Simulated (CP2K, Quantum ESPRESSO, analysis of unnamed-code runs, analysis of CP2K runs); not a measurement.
# Levels of O_i (8-fold void) in SiO2 (P3_221), rung by rung (CP2K), part 3 of 3

Question: at which Fermi levels does O_i (8-fold void) in SiO2 (P3_221) change its charge, and how much of the answer depends on the basis and the functional? The model is a cell of 72 host atoms with 1 O put in.

CP2K 2026.2; CP2K Gaussian and plane waves DFT, PBEsol, SR-DZVP basis, GTH potentials; charged supercells in a uniform background, point-charge correction with alignment at far sites; the defect is named by its starting site, which the atom put in leaves on relaxing, at some charges or all; energies and band edges count from a defect-free reference that was run again at each level.

So far. Step 3 (Relaxing each charge state): At charge 0 the atom put in ends 1.63 Å from where it was put, so the defect's name tells the start alone. Step 4 (Corrections and levels): So at this level: (0/−2) at 3.25 eV (2.59 without the correction), in a gap of 6.63 eV. Charge −1 was not obtained, so a level that spans it is only the mean of those that it hides. At the zone centre alone a defect band is sampled at one point, which in cells of this size can move these levels by tenths of an eV or more.

## (5) CP2K, HSE06, UZH-DZVP, ADMM, Γ

Level of this step: CP2K Gaussian and plane waves DFT, HSE06, UZH-DZVP basis, GTH potentials, ADMM dz; single point of a defect supercell at fixed charge in a uniform background (CP2K).

PBEsol makes the gap too small and spreads bound carriers. HSE06 mixes in exact exchange, which the auxiliary density matrix method (ADMM) makes affordable here, with the basis and potentials made for hybrids (UZH-DZVP); a short PBE run supplies the starting orbitals and screens the integrals. The structures are kept, so only the electrons respond.

defect.inp reads:

```
&GLOBAL
  PROJECT defect
  RUN_TYPE ENERGY
  PRINT_LEVEL LOW
&END GLOBAL
&FORCE_EVAL
  METHOD QS
  &DFT
    BASIS_SET_FILE_NAME BASIS_MOLOPT_UZH
    BASIS_SET_FILE_NAME BASIS_ADMM_UZH
    POTENTIAL_FILE_NAME POTENTIAL_UZH
    CHARGE -2
    &AUXILIARY_DENSITY_MATRIX_METHOD
      ADMM_TYPE ADMM2
      EXCH_CORRECTION_FUNC PBEX
    &END AUXILIARY_DENSITY_MATRIX_METHOD
    WFN_RESTART_FILE_NAME start-RESTART.wfn
    &MGRID
      CUTOFF 500
      REL_CUTOFF 45
      NGRIDS 5
    &END MGRID
    &QS
      METHOD GPW
      MIN_PAIR_LIST_RADIUS -1
      EPS_DEFAULT 1.0E-10
    &END QS
    &SCF
      SCF_GUESS RESTART
      EPS_SCF 1.0E-6
      MAX_SCF 16
      &OT ON
        MINIMIZER DIIS
        PRECONDITIONER FULL_SINGLE_INVERSE
        ENERGY_GAP 0.001
      &END OT
      &OUTER_SCF ON
        EPS_SCF 1.0E-6
        MAX_SCF 12
      &END OUTER_SCF
    &END SCF
    &XC
      &XC_FUNCTIONAL
        &HYB_GGA_XC_HSE06
        &END HYB_GGA_XC_HSE06
      &END XC_FUNCTIONAL
      &HF
        FRACTION 0.25
        &SCREENING
          EPS_SCHWARZ 1.0E-6
          SCREEN_ON_INITIAL_P T
        &END SCREENING
        &MEMORY
          MAX_MEMORY 1265
        &END MEMORY
        &INTERACTION_POTENTIAL
          POTENTIAL_TYPE SHORTRANGE
          OMEGA 0.11
        &END INTERACTION_POTENTIAL
      &END HF
    &END XC
    &PRINT
      &MULLIKEN ON
        &EACH
          QS_SCF 0
          GEO_OPT 0
          CELL_OPT 0
          MD 0
        &END EACH
        ADD_LAST NUMERIC
      &END MULLIKEN
      &MO_CUBES ON
        NHOMO 8
        NLUMO 5
        WRITE_CUBE F
        &EACH
          QS_SCF 0
          GEO_OPT 0
          CELL_OPT 0
          MD 0
        &END EACH
        ADD_LAST NUMERIC
      &END MO_CUBES
      &E_DENSITY_CUBE ON
        STRIDE 2 2 2
        &EACH
          QS_SCF 0
          GEO_OPT 0
          CELL_OPT 0
          MD 0
        &END EACH
        ADD_LAST NUMERIC
      &END E_DENSITY_CUBE
      &V_HARTREE_CUBE ON
        STRIDE 2 2 2
        &EACH
          QS_SCF 0
          GEO_OPT 0
          CELL_OPT 0
          MD 0
        &END EACH
        ADD_LAST NUMERIC
      &END V_HARTREE_CUBE
    &END PRINT
  &END DFT
  &SUBSYS
    &CELL
      A 9.8331156000 0.0000000000 0.0000000000
      B 0.0000000000 8.5157280000 0.0000000000
      C 0.0000000000 0.0000000000 10.8632506000
      PERIODIC XYZ
    &END CELL
    &COORD
      Si  1.3851440000 6.2221730000 1.7942720000
      Si  3.9410950000 1.9604520000 1.8276410000
[... 6 atom lines left out ...]
      O   0.4501030000 3.5699190000 4.7206880000
[... 3 atom lines left out ...]
      O   1.6063750000 1.2589230000 3.9750270000
[... 7 atom lines left out ...]
      Si  0.6472460000 1.9620030000 5.1454410000
[... 7 atom lines left out ...]
      O   0.1489870000 1.6329960000 6.7188430000
[... 11 atom lines left out ...]
      Si  7.7246520000 0.3798020000 3.8632570000
[... 31 atom lines left out ...]
      O   9.0368530000 1.3515140000 4.4207920000
    &END COORD
    &KIND Si
      BASIS_SET DZVP-MOLOPT-PBE0-GTH-q4
      POTENTIAL GTH-PBE0-q4
      BASIS_SET AUX_FIT admm-dz-q4
    &END KIND
    &KIND O
      BASIS_SET DZVP-MOLOPT-PBE0-GTH-q6
      POTENTIAL GTH-PBE0-q6
      BASIS_SET AUX_FIT admm-dz-q6
    &END KIND
    &PRINT
      &ATOMIC_COORDINATES ON
      &END ATOMIC_COORDINATES
      &CELL ON
      &END CELL
    &END PRINT
  &END SUBSYS
  &PRINT
    &FORCES ON
    &END FORCES
  &END PRINT
&END FORCE_EVAL
```

start.inp reads:

```
&GLOBAL
  PROJECT start
  RUN_TYPE ENERGY
  PRINT_LEVEL LOW
&END GLOBAL
&FORCE_EVAL
  METHOD QS
  &DFT
    BASIS_SET_FILE_NAME BASIS_MOLOPT_UZH
    BASIS_SET_FILE_NAME BASIS_ADMM_UZH
    POTENTIAL_FILE_NAME POTENTIAL_UZH
    CHARGE -2
    &MGRID
      CUTOFF 500
      REL_CUTOFF 45
      NGRIDS 5
    &END MGRID
    &QS
      METHOD GPW
      EPS_DEFAULT 1.0E-10
    &END QS
    &SCF
      SCF_GUESS ATOMIC
      EPS_SCF 1.0E-4
      MAX_SCF 16
      &OT ON
        MINIMIZER DIIS
        PRECONDITIONER FULL_ALL
        ENERGY_GAP 0.001
      &END OT
      &OUTER_SCF ON
        EPS_SCF 1.0E-4
        MAX_SCF 12
      &END OUTER_SCF
    &END SCF
    &XC
      &XC_FUNCTIONAL PBE
      &END XC_FUNCTIONAL
    &END XC
    &PRINT
      &MULLIKEN ON
        &EACH
          QS_SCF 0
          GEO_OPT 0
          CELL_OPT 0
          MD 0
        &END EACH
        ADD_LAST NUMERIC
      &END MULLIKEN
      &MO_CUBES ON
        NHOMO 8
        NLUMO 5
        WRITE_CUBE F
        &EACH
          QS_SCF 0
          GEO_OPT 0
          CELL_OPT 0
          MD 0
        &END EACH
        ADD_LAST NUMERIC
      &END MO_CUBES
    &END PRINT
  &END DFT
  &SUBSYS
    &CELL
      A 9.8331156000 0.0000000000 0.0000000000
      B 0.0000000000 8.5157280000 0.0000000000
      C 0.0000000000 0.0000000000 10.8632506000
      PERIODIC XYZ
    &END CELL
    &COORD
      Si  1.3851440000 6.2221730000 1.7942720000
      Si  3.9410950000 1.9604520000 1.8276410000
[... 6 atom lines left out ...]
      O   0.4501030000 3.5699190000 4.7206880000
[... 3 atom lines left out ...]
      O   1.6063750000 1.2589230000 3.9750270000
[... 7 atom lines left out ...]
      Si  0.6472460000 1.9620030000 5.1454410000
[... 7 atom lines left out ...]
      O   0.1489870000 1.6329960000 6.7188430000
[... 11 atom lines left out ...]
      Si  7.7246520000 0.3798020000 3.8632570000
[... 31 atom lines left out ...]
      O   9.0368530000 1.3515140000 4.4207920000
    &END COORD
    &KIND Si
      BASIS_SET DZVP-MOLOPT-PBE0-GTH-q4
      POTENTIAL GTH-PBE0-q4
    &END KIND
    &KIND O
      BASIS_SET DZVP-MOLOPT-PBE0-GTH-q6
      POTENTIAL GTH-PBE0-q6
    &END KIND
    &PRINT
      &ATOMIC_COORDINATES ON
      &END ATOMIC_COORDINATES
      &CELL ON
      &END CELL
    &END PRINT
  &END SUBSYS
  &PRINT
    &FORCES ON
    &END FORCES
  &END PRINT
&END FORCE_EVAL
```

Launch:

```console
$ OMP_NUM_THREADS=1 cp2k.psmp -i start.inp -o start.out
$ OMP_NUM_THREADS=1 cp2k.psmp -i defect.inp -o defect.out
```

Numbers of over 12 decimals in the logs are rounded to 6 here.

The program printed:

```text
CP2K| version string:                                       CP2K version 2026.2
 CP2K| Input file name                                                defect.inp

[...]
GLOBAL| Basis set file name                                    BASIS_MOLOPT_UZH
 GLOBAL| Potential file name                                       POTENTIAL_UZH
[...]
GLOBAL| Project name                                                     defect
 GLOBAL| Run type                                                         ENERGY
[...]
GLOBAL| Total number of message passing processes                             1
 GLOBAL| Number of threads for this process                                    1
[...]
CELL| Volume [angstrom^3]:                                           909.646650
 CELL| Vector a [angstrom]:       9.833     0.000     0.000   |a| =     9.833116
 CELL| Vector b [angstrom]:       0.000     8.516     0.000   |b| =     8.515728
 CELL| Vector c [angstrom]:       0.000     0.000    10.863   |c| =    10.863251
 CELL| Angle (b,c), alpha [degree]:                                    90.000000
 CELL| Angle (a,c), beta  [degree]:                                    90.000000
 CELL| Angle (a,b), gamma [degree]:                                    90.000000
 CELL| Numerically orthorhombic:                                             YES
 CELL| Periodicity                                                           XYZ

[...]
TOTAL NUMBERS AND MAXIMUM NUMBERS

  Total number of            - Atomic kinds:                                   2
                             - Atoms:                                         73
                             - Shell sets:                                    73
[...]
Hartree-Fock Exchange energy:                               -37.782199

  Total energy:                                              -883.044474

  outer SCF iter =    1 RMS gradient =   0.59E-06 energy =       -883.0444742547
  outer SCF loop converged in   1 iterations or    9 steps

 The electron density is written in Cube    file format to the file:

 defect-ELECTRON_DENSITY-1_0.cube

 !-----------------------------------------------------------------------------!
                     Mulliken Population Analysis

 #  Atom  Element  Kind  Atomic population                           Net charge
       1     Si       1          2.717544                              1.282456
       2     Si       1          2.693345                              1.306655
       3     Si       1          2.704051                              1.295949
[...]
72     O        2          6.651430                             -0.651430
      73     O        2          6.847708                             -0.847708
 # Total charge                            392.000000                 -2.000000

 !-----------------------------------------------------------------------------!

  Eigenvalues of the occupied subspace spin            1
 ---------------------------------------------
      -0.76904647     -0.75438105     -0.75383451     -0.75214248
      -0.75032388     -0.74732805     -0.74187816     -0.73736811
      -0.73606948     -0.73461199     -0.73351815     -0.73103827
[...]
0.04809885      0.05729169      0.07305502      0.08584530
 Fermi Energy [eV] :    2.335969

  Using OT eigensolver for additional unoccupied orbitals spin            1
  Lowest Eigenvalues of the unoccupied subspace spin            1
 -----------------------------------------------------
 OT| Eigensolver reached convergence in 97 iterations
       0.30705852      0.36720993      0.36993540      0.37513280
       0.37665245

 HOMO - LUMO gap [eV] :    6.019518

 ENERGY| Total FORCE_EVAL ( QS ) energy [hartree]           -883.044474
```

By state, in eV; the first energy still holds the atoms taken out or put in:

```csv
charge,moment (μB),"energy over the host, electrons at the valence top",point-charge term,potential shift at far sites,its spread,correction
−2,0,-424.278,1.794,0.237,0.231,1.320
0,0,-431.612,0.000,-,-,0.000
0,2,-430.397,0.000,-,-,0.000
```

Against the first level the gap goes from 6.63 to 7.94 eV, and the level that moves most, (0/−2), from 3.25 to 4.33 eV; counted from the conduction bottom it moves by 0.23 eV, so it follows the conduction band more closely, by this count alone (no common zero is set between the two levels of method).

## (6) Side by side

Gap and levels in eV, each above its own valence top:

```
               level of method   gap  (0/−2)           runs
      CP2K, PBEsol, SR-DZVP, Γ  6.63    3.25    relaxations
CP2K, HSE06, UZH-DZVP, ADMM, Γ  7.94    4.33  single points
```

Formation energies in eV with the Fermi level at the valence top and the elements as references, each run at its own level:

| level of method | 0 | −2 |
| --- | --- | --- |
| CP2K, PBEsol, SR-DZVP, Γ | 1.94 | 8.43 |
| CP2K, HSE06, UZH-DZVP, ADMM, Γ | 2.24 | 10.89 |

## (7) Results

```json
{
  "gap of the host (CP2K, PBEsol)": "6.63 eV",
  "gap with HSE06": "7.94 eV",
  "level (0/minus 2), CP2K, PBEsol, SR-DZVP, Γ": "3.25 eV above the valence top",
  "level (0/minus 2), CP2K, HSE06, UZH-DZVP, ADMM, Γ": "4.33 eV above the valence top"
}
```

At the level trusted most (CP2K, HSE06, UZH-DZVP, ADMM, Γ) the charge changes at 4.33 eV (0/−2) above the valence top, in a gap of 7.94 eV. Charge −1 was not obtained at that level, so a level that spans it is only the mean of the two that it hides, and no sign that this charge is unstable. HSE06, with its own basis and potentials, opens the gap by 1.31 eV, and the levels move by 1.08 eV against the valence top; a relaxation under the hybrid, not done here, would move them further. CP2K warns that the screened exchange reaches further than half the cell and that total energies may suffer; neither this nor the small auxiliary basis was tested against a larger cell or plane waves, so the hybrid's gap and levels are rough. Not obtained: charge −1 with moment 1 μB (not converged), charge +1 with moment 1 μB (not converged) and charge +1 with moment 3 μB (not converged). The formation energy turns negative for some Fermi levels (O-rich), which would push the Fermi level away from there. The formation energy turns negative for some Fermi levels (Si-rich), which would push the Fermi level away from there. Only the charges −2 and 0 were placed; others may be stable too. With its standard share of exact exchange, a screened hybrid still makes the gap of so wide-gap an insulator too small, which bears on the distance of the levels from both edges. Keep in mind: sampling at the zone centre alone can move energies of charged and open-shell states by tenths of an eV or more in cells of this size; the images are only 8.5 Å apart; where a gas molecule sets a chemical potential or the host's formation energy, its binding is uncorrected.

[Logs are printed without paths, hosts, clocks, repeated set-up lines and the standing remarks that a program may print on its own settings, such as how far it seeks lower states.]

[Hosts, paths, dates, database ids (printed as entryN), source tags and the programs' standing remarks are cut or masked in the printed files.]

[For some hosts the program warned that the k-mesh of the response run may be too coarse for force constants and the static dielectric constant; such warnings are not shown here.]

[Charge tables in the logs are Mulliken or Hirshfeld populations, whose sizes and signs can differ; where basis functions stand at a vacancy, SIESTA counts their charge against the missing atom's valence.]

[In relaxation paths of CP2K, step 0 can be the structure after the first move, since the trajectory file begins there, and the last row can be the final structure solved once more.]

[This study's Quantum ESPRESSO runs used version 7.5.]
